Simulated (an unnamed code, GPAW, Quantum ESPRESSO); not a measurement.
# Bands by layer and vacuum level of monolayer T-PbI2, part 7 of 8

Wanted: the bands by layer, the work function or ionisation potential, and valence spectra of monolayer T-PbI2. Spin–orbit coupling is left out of the bands unless a step names it.

unnamed code, Quantum ESPRESSO 7.5 and GPAW 26.7.0; DFT, LDA, plane-wave PAW, default files, scalar-relativistic (the session's first sound run).

So far. Step 4 (Bands by layer): The largest force component on a free atom is 0.069 eV/Å. The relaxation held a dispersion term that this run leaves out, so the two needn't agree; the term doesn't enter the levels.

## (9) The same cell in GPAW (continued)

Level of this step: DFT, LDA, PAW datasets of GPAW, plane waves, scalar-relativistic (GPAW).

From the valence-band maximum. Table of planar mean, electrostatic potential by z:

z (Å), planar mean, electrostatic potential (eV) and a bar from the least value:
```
      0.0       6.55 ##############################
      0.5       6.55 ##############################
      1.0       6.55 ##############################
      1.5       6.55 ##############################
      2.0       6.55 ##############################
      2.5       6.55 ##############################
      3.0       6.55 ##############################
      3.5       6.55 ##############################
      4.0       6.55 ##############################
      4.5       6.55 ##############################
      5.0       6.54 ##############################
      5.5       6.47 ##############################
      6.0       6.19 #############################
      6.5       4.95 ###########################
      7.0       0.22 ##################
      7.5      -8.72 #
      8.0      -5.36 #######
      8.5      -0.68 ################
      9.0      -5.79 ######
      9.5      -8.79 #
     10.0      -1.84 ##############
     10.5      -2.16 #############
     11.0      -9.18 
     11.5      -3.81 ##########
     12.0       3.56 ########################
     12.5       5.85 #############################
     13.0       6.40 ##############################
     13.5       6.52 ##############################
     14.0       6.55 ##############################
     14.5       6.55 ##############################
     15.0       6.55 ##############################
     15.5       6.55 ##############################
     16.0       6.55 ##############################
     16.5       6.55 ##############################
     17.0       6.55 ##############################
     17.5       6.55 ##############################
     18.0       6.55 ##############################
     18.5       6.55 ##############################
```

The DOS has structure finer than the step of the table below, so its rows give means over 1 eV, whole bins alone (the curve runs from -17.1 to 7.35 eV). Peaks (eV: height): -15.8: 44.1, -11.2: 8.97, -1.8: 6.71, -0.8: 10.7, 4.2: 6.66, 6.2: 6.94, 7.2: 7.04.

DOS against E, zero at the valence-band maximum; means over each step:

E (eV), DOS (states/eV/cell) and a bar:
```
      -16        9.9 ##############################
      -15        0.1 
      -14        0.0 
      -13        0.0 
      -12        1.1 ###
      -11        2.9 #########
      -10        0.0 
       -9        0.0 
       -8        0.0 
       -7        1.9 ######
       -6        0.1 
       -5        0.0 
       -4        0.0 
       -3        1.3 ####
       -2        3.5 ###########
       -1        5.2 ################
        0        2.0 ######
        1        0.0 
        2        0.1 
        3        1.5 ####
        4        3.7 ###########
        5        0.7 ##
        6        2.3 #######
```

Levels are drawn here with a half width of 0.08 eV, so heights of A(k,E) don't compare between steps with other widths.

## (10) GPAW with atomic orbitals

This step: DFT, LDA, PAW datasets of GPAW, numerical atomic orbitals (LCAO), scalar-relativistic (GPAW 26.7.0).

An atomic-orbital basis pays off in large cells; this run shows what it costs in accuracy.

run.py reads:

```python
import json
import numpy as np
from ase import Atoms
from ase.parallel import paropen
from gpaw import GPAW, PW, FermiDirac, Mixer, MixerDif, setup_paths

atoms = Atoms(['I', 'Pb', 'I'],
              cell=[[4.631696, 0.0, 0.0], [-2.315848, 4.011166, 0.0], [0.0, 0.0, 18.718766]],
              scaled_positions=[[0.0, 0.0, 0.592935], [0.666667, 0.333333, 0.499996], [0.333333, 0.666667, 0.407056]],
              pbc=(True, True, True))
params = dict(mode='lcao',
              xc='LDA',
              kpts={'size': (6, 6, 1), 'gamma': True},
              occupations=FermiDirac(0.02),
              nbands=-9,
              maxiter=200,
              txt='gs.txt',
              basis='dzp',
              h=0.2,
              mixer=Mixer(0.05, 8, 80))
atoms.calc = calc = GPAW(**params)
atoms.get_potential_energy()
ef = calc.get_fermi_level()
nk, ns = len(calc.get_ibz_k_points()), calc.get_number_of_spins()
out = dict(free=atoms.get_potential_energy(force_consistent=True), ef=ef, nel=calc.get_number_of_electrons(), cell=atoms.cell[:], frac=atoms.get_scaled_positions(wrap=False),
           eig=[[calc.get_eigenvalues(k, s) for k in range(nk)] for s in range(ns)], forces=atoms.get_forces(apply_constraint=False))
out['v'] = calc.get_electrostatic_potential().mean(axis=(0, 1))
out['site_potential'] = calc.get_atomic_electrostatic_potentials()
dos = calc.dos(shift_fermi_level=False)
e = ef + np.arange(-30, 12, 0.05)
out['e'], out['dos'] = e - ef, dos.raw_dos(e, width=0.12)
kpts = [[0.333333, 0.333333, 0.0], [0.316667, 0.316667, 0.0], [0.3, 0.3, 0.0], [0.283333, 0.283333, 0.0], ..., [0.35, 0.3, 0.0]]  # list cut here
bands = calc.fixed_density(kpts=kpts, symmetry='off', txt='bands.txt')
out['band_e'] = [[bands.get_eigenvalues(k, s) for k in range(len(kpts))] for s in range(ns)]
bands.write('bands.gpw', mode='all')
with paropen('out.json', 'w') as f:
    json.dump(out, f, default=lambda a: a.tolist())
```

The run is started by

```console
> OMP_NUM_THREADS=1 mpirun -n 8 gpaw python run.py > run.log
```

Numbers of over 12 decimals in the logs are rounded to 6 here.

Output:

```text
__  _  _
 | _ |_)|_||  |
 |__||  | ||/\| - 26.7.0

units:  Angstrom and eV
cores:  8
OpenMP: True

Versions:

Paths:

Git-hashes:

OMP_NUM_THREADS: 1

Environment variables:
  GPAW_CPUPY:          False
  GPAW_DEBUG:          False
  GPAW_MPI_BACKEND:    cgpaw
  GPAW_MPI_OPTIONS:    None
  GPAW_NO_C_EXTENSION: False
  GPAW_NO_GPU_MPI:     False
  GPAW_TRACE:          False
  GPAW_USE_GPUS:       False

Input parameters:
  mode=LCAO(),
  basis={'default': 'dzp'},
  h=0.2,
  kpts=MonkhorstPack(size=(6, 6, 1), gamma=True),
  maxiter=200,
  mixer=Pulay(name='pulay', nmaxold=8, beta=0.05, weight=80, sigma=0.015, g_ss=None),
  nbands=-9,
  occupations=Occupations(name='fermi-dirac', width=0.02, fixmagmom=False),
  xc=XC(name='LDA')

       I
              Pb

         I

Atoms  # Å, Bohr magnetons
|   | symbol |         x |        y |         z |    initial magnetic moments |
|---|--------|-----------|----------|-----------|-----------------------------|
| 0 |      I |  0.000000 | 0.000000 | 11.099012 | ( 0.0000,  0.0000,  0.0000) |
| 1 |     Pb |  2.315850 | 1.337054 |  9.359308 | ( 0.0000,  0.0000,  0.0000) |
| 2 |      I | -0.000002 | 2.674112 |  7.619586 | ( 0.0000,  0.0000,  0.0000) |

Unit cell  # Å
| periodic |         x |        y |         z |   lengths |     angles |
|----------|-----------|----------|-----------|-----------|------------|
|      yes |  4.631696 | 0.000000 |  0.000000 |  4.631696 |  90.000000 |
|      yes | -2.315848 | 4.011166 |  0.000000 |  4.631696 |  90.000000 |
|      yes |  0.000000 | 0.000000 | 18.718766 | 18.718766 | 120.000002 |

Number of symmetries: 1
Symmetry operations  # r_c * U_cc + t_c -> r_c
|   | kind |            matrix            |
|---|------|------------------------------|
| 0 |  E   |  1, 0, 0,  0, 1, 0,  0, 0, 1 |

BZ-sampling:
  Number of BZ points: 36
  Number of IBZ points: 20

  Monkhorst-Pack size: [6, 6, 1]
  Monkhorst-Pack shift: [0.083333, 0.083333, 0.0]

K-points  # in reciprocal-cell coordinates
|     |                                coordinates |     weight |
|-----|--------------------------------------------|------------|
|   0 | (  0.00000000,   0.00000000,   0.00000000) | 0.02777778 |
|   1 | (  0.00000000,   0.16666667,   0.00000000) | 0.05555556 |
|   2 | (  0.00000000,   0.33333333,   0.00000000) | 0.05555556 |
|   3 | (  0.00000000,   0.50000000,   0.00000000) | 0.02777778 |
|   4 | (  0.16666667,  -0.33333333,   0.00000000) | 0.05555556 |
|   5 | (  0.16666667,  -0.16666667,   0.00000000) | 0.05555556 |
|   6 | (  0.16666667,   0.00000000,   0.00000000) | 0.05555556 |
|   7 | (  0.16666667,   0.16666667,   0.00000000) | 0.05555556 |
|   8 | (  0.16666667,   0.33333333,   0.00000000) | 0.05555556 |
|   9 | (  0.16666667,   0.50000000,   0.00000000) | 0.05555556 |
| ... |                                            |            |
[...]
basis functions: 49
Spin-components: 1 (collinear spins)
Bands:           23
Projectors:      16
Spin-degeneracy: 2
Datatype:        <class 'complex'>

  Storage: CPU
  Wave functions: 360_640 bytes (45_080 per core)

Parallelization:
  kpt:    4
  domain: 2
  band:   1

Density:
  Valence electrons: 28.0
  Components: 1
  Grid points: [20 20 92]
  Charge: 0.0  # |e|

Potential:
  Grid points: [20 20 92]

species:
  I:
    name:    Iodine
    Z:       53.0
    valence: 7
    core:    46
    charge:  0.0  # [|e|]
    file:    I.LDA.gz
    compensation charges:
      type: gauss
      rc: 0.37  # [Å]
      lmax: 2
    cutoffs:
      filter: 2.06  # [Å]
      core: 2.90  # [Å]
    projectors
    | kind |    occ | energy [eV] | rcut [Å] |
    |------|--------|-------------|----------|
    |   5s |  2.000 |     -17.626 |    1.164 |
    |   5p |  5.000 |      -7.241 |    1.164 |
    |    s |        |       9.585 |    1.164 |
    |    p |        |      19.970 |    1.164 |
    |    d |        |       0.000 |    1.164 |

    LCAO basis set for I:
      Name: dzp
      File: I.dzp.basis.gz
      Number of radial functions: 5
      Number of spherical harmonics: 13
        l=0, rc=5.8750 Bohr: 5s-sz confined orbital
        l=1, rc=7.5156 Bohr: 5p-sz confined orbital
        l=0, rc=3.3125 Bohr: 5s-dz split-valence wave
        l=1, rc=4.3750 Bohr: 5p-dz split-valence wave
        l=2, rc=7.5156 Bohr: d-type Gaussian polarization
      Number of RI-basis functions 0

  Pb:
    name:    Lead
    Z:       82.0
    valence: 14
    core:    68
    charge:  0.0  # [|e|]
    file:    Pb.LDA.gz
    compensation charges:
      type: gauss
      rc: 0.38  # [Å]
      lmax: 2
    cutoffs:
      filter: 2.36  # [Å]
      core: 2.43  # [Å]
    projectors
    | kind |    occ | energy [eV] | rcut [Å] |
    |------|--------|-------------|----------|
    |   6s |  2.000 |     -12.249 |    1.259 |
    |   6p |  2.000 |      -3.713 |    1.275 |
    |   5d | 10.000 |     -21.326 |    1.217 |
    |    s |        |      14.962 |    1.259 |
    |    p |        |      23.498 |    1.275 |
    |    d |        |       5.885 |    1.217 |

    LCAO basis set for Pb:
      Name: dzp
      File: Pb.dzp.basis.gz
      Number of radial functions: 7
      Number of spherical harmonics: 23
        l=0, rc=6.8438 Bohr: 6s-sz confined orbital
[...]
|  19 | (  0.50000000,   0.50000000,   0.00000000) | 0.02777778 |

basis functions: 49
Spin-components: 1 (collinear spins)
Bands:           23
Projectors:      16
Spin-degeneracy: 2
Datatype:        <class 'complex'>

  Storage: CPU
  Wave functions: 360_640 bytes (45_080 per core)

Parallelization:
  kpt:    4
  domain: 2
  band:   1

Density:
  Valence electrons: 28.0
  Components: 1
  Grid points: [20 20 92]
  Charge: 0.0  # |e|

Potential:
  Grid points: [20 20 92]

species:
  I:
    name:    Iodine
    Z:       53.0
    valence: 7
    core:    46
    charge:  0.0  # [|e|]
    file:    I.LDA.gz
    compensation charges:
      type: gauss
      rc: 0.37  # [Å]
      lmax: 2
    cutoffs:
      filter: 2.06  # [Å]
      core: 2.90  # [Å]
    projectors
    | kind |    occ | energy [eV] | rcut [Å] |
    |------|--------|-------------|----------|
    |   5s |  2.000 |     -17.626 |    1.164 |
    |   5p |  5.000 |      -7.241 |    1.164 |
    |    s |        |       9.585 |    1.164 |
    |    p |        |      19.970 |    1.164 |
    |    d |        |       0.000 |    1.164 |

    LCAO basis set for I:
      Name: dzp
      File: I.dzp.basis.gz
      Number of radial functions: 5
      Number of spherical harmonics: 13
        l=0, rc=5.8750 Bohr: 5s-sz confined orbital
        l=1, rc=7.5156 Bohr: 5p-sz confined orbital
        l=0, rc=3.3125 Bohr: 5s-dz split-valence wave
        l=1, rc=4.3750 Bohr: 5p-dz split-valence wave
        l=2, rc=7.5156 Bohr: d-type Gaussian polarization
      Number of RI-basis functions 0

  Pb:
    name:    Lead
    Z:       82.0
    valence: 14
    core:    68
    charge:  0.0  # [|e|]
    file:    Pb.LDA.gz
    compensation charges:
      type: gauss
      rc: 0.38  # [Å]
      lmax: 2
    cutoffs:
      filter: 2.36  # [Å]
      core: 2.43  # [Å]
    projectors
    | kind |    occ | energy [eV] | rcut [Å] |
    |------|--------|-------------|----------|
    |   6s |  2.000 |     -12.249 |    1.259 |
    |   6p |  2.000 |      -3.713 |    1.275 |
    |   5d | 10.000 |     -21.326 |    1.217 |
    |    s |        |      14.962 |    1.259 |
    |    p |        |      23.498 |    1.275 |
    |    d |        |       5.885 |    1.217 |

    LCAO basis set for Pb:
      Name: dzp
      File: Pb.dzp.basis.gz
      Number of radial functions: 7
      Number of spherical harmonics: 23
        l=0, rc=6.8438 Bohr: 6s-sz confined orbital
        l=1, rc=9.8125 Bohr: 6p-sz confined orbital
        l=2, rc=4.5156 Bohr: 5d-sz confined orbital
        l=0, rc=3.9062 Bohr: 6s-dz split-valence wave
        l=1, rc=5.8750 Bohr: 6p-dz split-valence wave
        l=2, rc=2.7969 Bohr: 5d-dz split-valence wave
        l=2, rc=9.8125 Bohr: d-type Gaussian polarization
      Number of RI-basis functions 0

Reference energy: -953737.904088  # eV

eigensolver:
  <gpaw.new.lcao.eigensolver.LCAOEigensolver object at 0xf7eacc15af0>
density mixing:
  Pulay-Mixer
  Linear mixing parameters: 0.05
  Old densities: 8
  Fourier metric: weight=80, sigma=0.015

occupation numbers:
  Fermi-Dirac:
    width: 0.0200  # eV

FastPoissonSolver using
    Stencil: 8*3+1=25 point O(h^6) finite-difference Laplacian
    FFT axes: [np.int64(0), np.int64(1), np.int64(2)]
    FST axes: []

xc functional:
  name: None
interpolation: tri-quintic # 5. degree polynomial

convergence criteria:
- Maximum [total energy] change in last 3 cyles: 0.0005 eV / valence electron
- Maximum integral of absolute [dens]ity change: 0.0001 electrons / valence electron
- Maximum integral of absolute [eigenst]ate change: 4e-08 eV^2 / valence electron
maximum number of iterations: 200

SCF iterations
|iter     |      energy | eigst |  dens |
|---------|-------------|-------|-------|
|iter:   1|   -9.135398 |      c|       |
|iter:   2|   -9.115674 |      c| -1.56 |
|iter:   3|   -9.049701 |      c| -1.59 |
|iter:   4|   -9.043060 |      c| -1.86 |
|iter:   5|   -9.040769c|      c| -2.30 |
|iter:   6|   -9.039737c|      c| -2.46 |
|iter:   7|   -9.039734c|      c| -3.47 |
|iter:   8|   -9.039723c|      c| -3.72 |
|iter:   9|   -9.039723c|      c| -4.13c|

Converged in 9 steps
Energy contributions relative to reference atoms: (reference = -953737.904088)

Energy contributions:
  Kinetic:          15.050811
  Coulomb:         -14.580934
  Zero:              0.023013
  External:          0.000000
  Xc:               -9.532613
  Entropy:          -0.000000
  Spinorbit:         0.000000
  ----------------------------
  Free energy:      -9.039723
  Extrapolated:     -9.039723

dipole moment: (-10.860455, -20.041021, 0.000025)  # |e|*Ang

Fermi level: -1.677
Eigenvalues  # (at kpt = [0.000, 0.000, 0.000])
| band index |      eig [eV] | occ [0-2] |
|------------|---------------|-----------|
|          0 |       -19.069 |     2.000 |
|        ... |               |           |
|          6 |       -14.573 |     2.000 |
|          7 |        -9.734 |     2.000 |
|          8 |        -4.200 |     2.000 |
|          9 |        -4.200 |     2.000 |
|         10 |        -4.034 |     2.000 |
|         11 |        -3.942 |     2.000 |
|         12 |        -3.942 |     2.000 |
|         13 |        -3.641 |     2.000 |
|         14 |        -0.953 |     0.000 |
[...]
|         18 |         8.382 |     0.000 |
|         19 |         8.382 |     0.000 |
|         20 |         8.397 |     0.000 |
|         21 |         8.871 |     0.000 |
|         22 |         8.871 |     0.000 |

Gap: 2.264 eV
Transition (v -> c):
  (s=0, k=14, n=13, [0.33, 0.33, 0.00]) -> (s=0, k=0, n=14, [0.00, 0.00, 0.00])
Direct/indirect transitions are different
Direct gap: 2.689 eV
Transition at: (s=0, k=0, n=13, [0.00, 0.00, 0.00])

Forces  # eV/Ang
|        x |        y |        z |
|----------|----------|----------|
|  0.00025 | -0.00014 |  0.17330 |  # I    0
| -0.00000 |  0.00000 | -0.00278 |  # Pb   1
| -0.00023 |  0.00013 | -0.15047 |  # I    2


Max RSS: 249.105  # MiB
```

Hardware: 8 MPI ranks of AMD EPYC 7B13 (Zen 3), shared host.

Numbers from this step:

| Property | Result |
| --- | --- |
| free energy | -9.040 eV |
| Fermi energy | -1.677 eV |
| gap on the k-mesh | 2.264 eV |
| ionisation potential, upper face | 6.295 eV |
| upper vacuum level less the lowest empty level (Kohn–Sham affinity) | 4.032 eV |
| ionisation potential, lower face | 6.295 eV |

(Continued in part 8 of 8.)

[Logs are printed without paths, hosts, clocks, repeated set-up lines and the standing remarks that a program may print on its own settings, such as how far it seeks lower states.]

[Hosts, paths, dates, database ids (printed as entryN), source tags and the programs' standing remarks are cut or masked in the printed files.]

[Maps of the electrostatic potential energy from the unnamed code leave out the sawtooth potential of an applied field or a dipole correction, so their vacuum need not be flat; work functions include it.]
